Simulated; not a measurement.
# Cs_Sr (−1) in a 54-atom cell of SrO (Fm-3m), part 2 of 2

How does the lattice of SrO (Fm-3m) respond to Cs_Sr at charge −1, and which states lie at the filling edge? The model is a cell of 54 host atoms with 1 Sr taken out and 1 Cs put in.

Plane-wave PAW DFT, r2SCAN; relaxation and single points of a defect supercell at fixed charge in a uniform background.

So far: Set-up; Geometry, r2SCAN.

### Step 3. Levels and charges at this geometry

Level of this step: plane-wave PAW DFT, r2SCAN; single point of a charged defect supercell on the structure relaxed with r2SCAN; PAW set soft_1.

The relaxed structure is kept and the sampling changed to a 2×2×2 shifted mesh. This run also reports how far each state near the gap is spread.

The sampling is now a 2×2×2 shifted mesh.

The input, qm1.point/input.yaml:

```yaml
crystal:
  checkpoint: "../qm1.relax.run"
  host: checkpoint
total_charge: -1
basis:
  ecutwfc: 500
  xc_grid: 2
hamiltonian:
  xc: r2scan
  pseudopotentials: { kind: paw, paw: { folder: soft_1 } }
kpoints:
  mp_grid: { grid: [2, 2, 2], shift: [0.5, 0.5, 0.5] }
scf:
  occupations: { method: fermi_dirac, width: 0.01 }
  max_iter: 60
output:
  forces: true
  eigenvalues: true
  charged_corrections:
    epsilon: 3.86
    static_epsilon: 21.43
    defect_position: [0.5, 0.5, 0.5]
  eigenstates: { localisation: true }
  populations: true
  band_densities: [{ bands: [v1, v1] }, { bands: [c1, c1] }]
  write_density: true
  write_potential: true
  volumetric_format: npy
  elf: true
checkpoint:
  read: "../qm1.relax.run"
  write: "../qm1.point.run"
  compress: false
  write_wavefunctions: false
  write_every: 100000
```

The run is started by

```sh
> dft run input.yaml --threads 4 --pin off --max-ram 15073MiB --backend cpu --events-out ev --progress --plain --runs-dir out
```

Numbers of over 12 decimals in the logs are rounded to 6 here.

Output:

```text
[...]
crystal.checkpoint: the structure is that of <dir>, a `relax` run, at its step 5: its result, under r2scan at a charge of -1 e; 54 atoms read, 0 with a starting moment; crystal.structure_sha256 for this input is
[...]
Crystal: 54 atoms, lattice volume = 927.516 Å³
Basis set: ecut = 500 eV, 23505 PW (Γ), exchange–correlation on 160×160×160 points (8 copies of the dense FFT grid, shifted against one another)
Bands: 270, of which v1, the nominal top of the filled ones, is band 216 counted from 1 (215 counted from 0)
Symmetry: 1 space group operations
[...]
k-points: 4 of 8 (time reversal used)
[...]
SCF iter   1: F=—  HF=-113548.267411 eV  |F-HF|=—  |Δ(HF+E_count)|=         —  Δρ=5.26e-4  dr2=2.72e-3  dr2_τ=1.43e-4  ethr=3.39e-7  ⟨swp⟩=9.0  Hψ=10426  notcnv=0  defer=39
eigensolver tolerance schedule calibrated: the retry pair's looser diagonalisation under-reported the residual by θ = 0.46 (0.12/decade); [...]
[...]
SCF iter   2: F=—  HF=-113548.266822 eV  |F-HF|=—  |Δ(HF+E_count)|=   5.89e-4  Δρ=2.55e-4  dr2=2.81e-4  dr2_τ=1.07e-4  ethr=3.39e-7  ⟨swp⟩=2.0  Hψ=1988  notcnv=0  defer=44
[...]
SCF iter   6: F=-113548.268503 eV  HF=-113548.268503 eV  |F-HF|=2.72e-8  |Δ(HF+E_count)|=   5.69e-8  Δρ=2.63e-6  dr2=4.64e-8  dr2_τ=8.15e-9  ethr=1.70e-11  ⟨swp⟩=22.2  Hψ=10268  notcnv=0
SCF 1 converged in 6 iterations: F = -113548.268503 eV  dr2 = 4.64e-8
[...]
SCF converged after 6 iterations
Free energy (F): -113548.268503 eV
[...]
Internal energy: -113548.268503 eV  (E = F + TS)
E sigma→0 (E₀):  -113548.268503 eV
Fermi energy:    9.769316 eV
[...]
--- Forces (eV/Å), atoms counted from 1 ---
  atom   1  Sr     0.00123860     0.00204144     0.00206516
  atom   2  O     -0.00347920    -0.00009167    -0.00215899
  [... 18 atoms left out ...]
  atom  21  Sr    -0.00184119    -0.00027968     0.00041219
  [... 1 atom left out ...]
  atom  23  Sr    -0.00128831    -0.00030897     0.00094952
  [... 3 atoms left out ...]
  atom  27  Cs    -0.00120233     0.00051173     0.00057309
  [... 2 atoms left out ...]
  atom  30  O     -0.00008343    -0.00166583     0.01102410
  [... 3 atoms left out ...]
  atom  34  O     -0.00205688     0.01176583    -0.00298639
  [... 1 atom left out ...]
  atom  36  O     -0.00893632    -0.00081513     0.00051783
  [... 2 atoms left out ...]
  atom  39  Sr    -0.00035787     0.00152173    -0.00008120
  [... 6 atoms left out ...]
  atom  46  O      0.01126103    -0.00299927    -0.00150740
  [... 1 atom left out ...]
  atom  48  O      0.00079846    -0.01000591    -0.00009829
  [... 3 atoms left out ...]
  atom  52  O      0.00159375     0.00087359    -0.01054682
  [... 2 atoms left out ...]
  max |Σ_I F_I| component: 3.09e-3 eV/Å
--- Charged-cell corrections in eV (Makov–Payne, q = -1.000 e, ε = 3.860 of the electrons, 21.430 with the ions) ---
[...]
E_corr1          = +0.552417  (monopole, q²α_M/2εL)
  F Makov-Payne    = n/a  (the rows are of the electrons' constant alone; dft place-levels tells what screens the charge)
[...]
--- Band table (eV) ---
[...]
[... further k-points left out ...]
--- Löwdin populations: 54 sites ---
  site symbol       q [e]
     0     Sr      8.3334
     1      O      7.3950
  [... 18 atoms left out ...]
    20     Sr      8.3305
  [... 1 atom left out ...]
    22     Sr      8.3305
  [... 3 atoms left out ...]
    26     Cs      8.1567
  [... 2 atoms left out ...]
    29      O      7.3903
  [... 3 atoms left out ...]
    33      O      7.3903
  [... 1 atom left out ...]
    35      O      7.3903
  [... 2 atoms left out ...]
    38     Sr      8.3306
  [... 6 atoms left out ...]
    45      O      7.3903
  [... 1 atom left out ...]
    47      O      7.3903
  [... 3 atoms left out ...]
    51      O      7.3903
  [... 2 atoms left out ...]
  spilling = 0.018299 (of n_electrons = 432.000000)
--- Band densities, each state counted as filled ---
  window                                       electrons  max residual (eV)  cut levels
  bands: [v1, v1]                               2.000000             2.5e-9           4
  bands: [c1, c1]                               2.000000             2.6e-4           0
```

It took 1.9 min on 4 threads of Arm Neoverse V2, shared host; peak memory 5.7 GiB; 7.2 min of CPU time.

Reading the cycles: dr2 is the Hartree energy of the density residual (eV), the measure of convergence; HF is the Harris–Foulkes estimate of the energy, which meets the free energy F at convergence.

Under r2SCAN at a 2×2×2 shifted mesh the largest force component on this structure is 0.01 eV/Å.

States next to the filling edge at the first k-point, on the run's own zero (eigenstates.tsv). The participation number counts the atoms that a state is spread over, of 54; bands count from 0.

```
spin  band  energy (eV)  occupation  participation  largest share on  share
both   210        7.488        2.00           19.4               O30   0.07
both   211        7.522        2.00           24.1               O34   0.07
both   212        7.522        2.00           24.1               O46   0.07
both   213        7.919        2.00            9.4               O34   0.13
both   214        7.934        2.00            7.0               O34   0.21
both   215        7.934        2.00            6.9               O46   0.23
both   216       11.774        0.00           47.6              Cs27   0.03
both   217       11.877        0.00           48.8              Cs27   0.03
both   218       11.877        0.00           48.8              Cs27   0.03
both   219       12.329        0.00           46.7              Cs27   0.04
both   220       12.329        0.00           46.7              Cs27   0.04
```

Under r2SCAN at the first k-point of a 2×2×2 shifted mesh, the highest filled state is spread over 7 of 54 atoms, and the lowest empty one, 3.84 eV above it, is spread over 48 of 54 atoms.

Löwdin populations of the atoms near the centre, and their excess over far atoms of the same element, which can also hold differences between inequivalent host sites (the log counts sites from 0):

| atom | distance from the centre (Å) | electrons | excess |
| --- | --- | --- | --- |
| Cs27 | 0.01 | 8.157 | - |
| O46 | 2.80 | 7.390 | 0.011 |
| O30 | 2.81 | 7.390 | 0.011 |
| O48 | 2.81 | 7.390 | 0.011 |
| O34 | 2.82 | 7.390 | 0.011 |
| O52 | 2.82 | 7.390 | 0.011 |
| O36 | 2.82 | 7.390 | 0.011 |
| Sr21 | 3.63 | 8.331 | -0.002 |

Smooth density of the highest filled band in the ac plane at fractional y = 0.500, through the centre, with atoms of Sr and Cs within 0.45 Å of it.

Values in units of 1e-2 Å⁻³, 13 rows by 16 columns, each cell a mean:
```
0.0 0.0 0.0 0.0 0.0 0.0 0.0 0.0 0.0 0.0 0.0 0.0 0.0 0.0 0.0 0.0
0.0 0.1 0.0 0.0 0.0 0.0 0.0 0.0 0.1 0.0 0.0 0.0 0.0 0.0 0.0 0.0
0.0 0.0 0.0 0.0 0.0 0.0 0.0 0.0 0.0 0.0 0.0 0.0 0.0 0.0 0.0 0.0
0.0 0.0 0.0 0.0 0.0 0.1 0.1 0.0 0.0 0.0 0.0 0.0 0.0 0.0 0.0 0.0
0.0 0.0 0.0 0.0 0.1 0.0 0.3 0.4 0.1 0.1 0.0 0.0 0.0 0.0 0.0 0.0
0.0 0.0 0.0 0.0 0.1 0.1 1.6 2.2 1.2 0.3 0.1 0.0 0.0 0.0 0.0 0.0
0.0 0.1 0.0 0.0 0.0 0.0 0.8 1.1 0.5 1.7 0.1 0.0 0.0 0.0 0.1 0.0
0.0 0.0 0.0 0.0 0.0 0.1 0.1 0.6 1.7 1.9 0.3 0.1 0.0 0.0 0.0 0.0
0.0 0.0 0.0 0.0 0.0 0.0 0.1 0.0 0.1 0.2 0.0 0.1 0.1 0.0 0.0 0.0
0.0 0.0 0.0 0.0 0.0 0.0 0.0 0.0 0.0 0.1 0.1 0.0 0.0 0.0 0.0 0.0
0.0 0.0 0.0 0.0 0.0 0.0 0.0 0.0 0.0 0.0 0.0 0.0 0.0 0.0 0.0 0.0
0.0 0.0 0.0 0.0 0.0 0.0 0.0 0.0 0.1 0.0 0.0 0.0 0.0 0.0 0.1 0.0
0.0 0.0 0.0 0.0 0.0 0.0 0.0 0.0 0.0 0.0 0.0 0.0 0.0 0.0 0.0 0.0
```
Columns run along a (10.9 Å), rows up along c (10.9 Å). Atoms in or near the plane, at fractional coordinates: Sr at (0.17, 0.17), Sr at (0.17, 0.50), Sr at (0.17, 0.83), Sr at (0.50, 0.17), Cs at (0.50, 0.50), Sr at (0.50, 0.83), Sr at (0.83, 0.17), Sr at (0.83, 0.50), Sr at (0.83, 0.83).

Smooth density of the lowest empty band in the ac plane at fractional y = 0.500, through the centre, with atoms of Sr and Cs within 0.45 Å of it.

Ten even steps from '_' (-1.97 × 1e-3 Å⁻³) to '@' (6.32 × 1e-3 Å⁻³), each cell a mean:
```
++++******++==========++**##**++++++++++++++++++++++++++++++++
++****%%%%##++==========**%%@@##**++++++++++****####****++++++
**##%%%%####++==========++**%%######**++++++**##****####**++++
++**##%%--::==****++++++**##==::==%%##++++++**##**::--**##**++
====++**++----**%%##****##%%##----++**++++==++**##**--++##**++
========++##****############******##**++======++**########**++
========++**####******##********##%%##++========++++******++++
==========++**##******************%%%%##++========++++++++++++
++++====++++**####**************####%%%%##**++====++++++++++++
**********####**************++**##%%%%%%%%%%##**++******++++++
++##@@%%++####************==----++%%%%######%%%%**++%%##**++++
==++##%%==::==++**********++..____==####********==::--####++++
++++++####==--##%%##########==....--++************++--##@@##++
++++++**##%%**##%%%%%%%%%%%%%%**====************##%%##**%%%%**
**++++++****++++++##%%%%%%%%####************######****++++++**
++++++++++++======++**##%%%%##****************####**++========
==++++**++++++========++##%%##****************####**++========
==++**####**++++========**%%%%********####******##%%**========
==++####****##**++======++****==++####****######++++**++======
++++**##--::++##**++++++**##++::--####********##++::::**##++++
++++**####====####++++++**##%%++==++**++++==++++++==--**@@##**
**++****##########**++++++****##@@@@**++========++**%%%%%%##**
++++**++++******++++++++++++++++**%%##++==========++**##****++
++++++**++++++======++++**++++==++****++++==========++****++++
```
Columns run along a (10.9 Å), rows up along c (10.9 Å). Atoms in or near the plane, at fractional coordinates: Sr at (0.17, 0.17), Sr at (0.17, 0.50), Sr at (0.17, 0.83), Sr at (0.50, 0.17), Cs at (0.50, 0.50), Sr at (0.50, 0.83), Sr at (0.83, 0.17), Sr at (0.83, 0.50), Sr at (0.83, 0.83).

ELF in the ac plane at fractional y = 0.500, through the centre, with atoms of Sr and Cs within 0.45 Å of it. It is the smooth field of the valence electrons, not physical close to the nuclei.

Ten even steps from '_' (0.02) to '@' (0.88), each cell a mean:
```
____......______..________....______....______......____....__
__..**%%%%**::__....____==%%%%**--____..____--##%%##++..__....
__::%%@@%%%%%%==______..##@@%%%%%%**..______++@@@@%%%%##::____
__..##@@==..**@@==______++@@**..==@@**..____--%%%%::::%%%%::__
____::%%%%==++@@%%..____..##%%++==%%@@--______==%%##==##@@++__
______::**@@@@@@%%::______..**%%@@@@%%==________--##@@@@@@**__
__....____--++**==____________::++**==..____..____..--++++::__
__________________________..__________________________________
____......____________--++****==..____________......____....__
__..**%%%%**::______..**@@@@@@@@%%==________--##%%##++..__....
__::%%@@%%%%%%++____..**@@@@####@@@@++..____++@@@@%%%%##::____
__..##@@==..**@@++____==@@@@++..==@@@@++____--%%%%::--%%##::__
____::%%%%==**@@%%..__..++@@%%++--%%@@%%--____++@@##==##@@++__
______::##@@@@@@%%::____..++@@@@@@@@@@%%==______==%%@@@@@@**__
__....____::++++--__________--**%%@@%%##--________..--++++::__
________________________________::----::______________________
____......______..________....________________....________..__
__::**%%%%**::__....____++%%%%##==__________==%%%%%%++..__....
__::%%@@%%%%%%==______..##@@%%%%@@**..______++@@@@##%%##::____
__..##@@==::**@@==______++@@**..==@@**..____--%%%%::--%%%%::__
____::%%%%==**@@%%..____..**%%++==%%@@--______==%%##==##@@++__
______::**@@@@@@%%::______..++%%@@@@%%==________--##@@@@@@++__
__....____--++++--____....____::==++==..____..____..--++==::__
______________________________________________________________
```
Columns run along a (10.9 Å), rows up along c (10.9 Å). Atoms in or near the plane, at fractional coordinates: Sr at (0.17, 0.17), Sr at (0.17, 0.50), Sr at (0.17, 0.83), Sr at (0.50, 0.17), Cs at (0.50, 0.50), Sr at (0.50, 0.83), Sr at (0.83, 0.17), Sr at (0.83, 0.50), Sr at (0.83, 0.83).

From the caveats of place-levels on the r2SCAN run of this state at a 2×2×2 shifted mesh, each cut to its opening words:

- charge −1: it parts from the run at its places by a charge that spreads by about 2.3 Å along one vector (1.5 Å or more is wide), by its potential at epsilon 3.86, taken [...]
- charge −1: its alignment with the host at atomic sites is doubtful: the cell is too small to show whether the defect's potential has decayed: take a larger one

### Step 4. Summary of results

| Quantity | Value |
| --- | --- |
| charge | −1 |
| total moment | none, the run has no spin polarisation |
| energy gained in the first finished relaxation of this state as set up | 2.00 eV, from the randomly displaced start |
| largest displacement from the ideal sites | 0.23 Å |
| neighbours of Cs27 | O 2.81, O 2.81, O 2.81, O 2.81, O 2.82, O 2.82 Å |
| move of Cs27 off its site | 0.00 Å |
| highest filled state at the first k-point | spread over 7 of 54 atoms |
| lowest empty state at the first k-point | 3.84 eV above it, spread over 48 of 54 atoms |

**Reading.** At charge −1 the cell relaxes by 2.00 eV from its start (a figure that depends in part on that start) in its first finished relaxation; after the last one (r2SCAN) atoms stand up to 0.23 Å from the ideal sites; at the first k-point the highest filled state is spread over 7 of 54 atoms and the lowest empty one lies 3.84 eV above it. place-levels (r2SCAN) holds charge −1 at 0 μB, and puts (0/−1) at 0.42 eV above the valence top, with a gap of 3.80 eV. The energy fell by 2.000 eV from the randomly displaced start; against the sites as typed, O34 ends farthest off, by 0.23 Å, once the mean shift is taken out. Against a neutral run at the same places, place-levels reads the difference in charge as wide (2.33 Å where it is widest against the cell, wide from 1.55 Å); the carrier so read can be that of either run. Limits: r2SCAN makes the gap too small and tends to spread out bound carriers; spin–orbit coupling, which can matter with heavy atoms, is left out.

[Logs are printed without paths, hosts, clocks, repeated set-up lines and the standing remarks that a program may print on its own settings, such as how far it seeks lower states.]

[Hosts, paths, dates, database ids (printed as entryN), source tags and the programs' standing remarks are cut or masked in the printed files.]

[A defect's name tells the site on which it was built; relaxed atoms can leave that site.]

[For some hosts the program warned that the k-mesh of the response run may be too coarse for force constants and the static dielectric constant; such warnings are not shown here.]
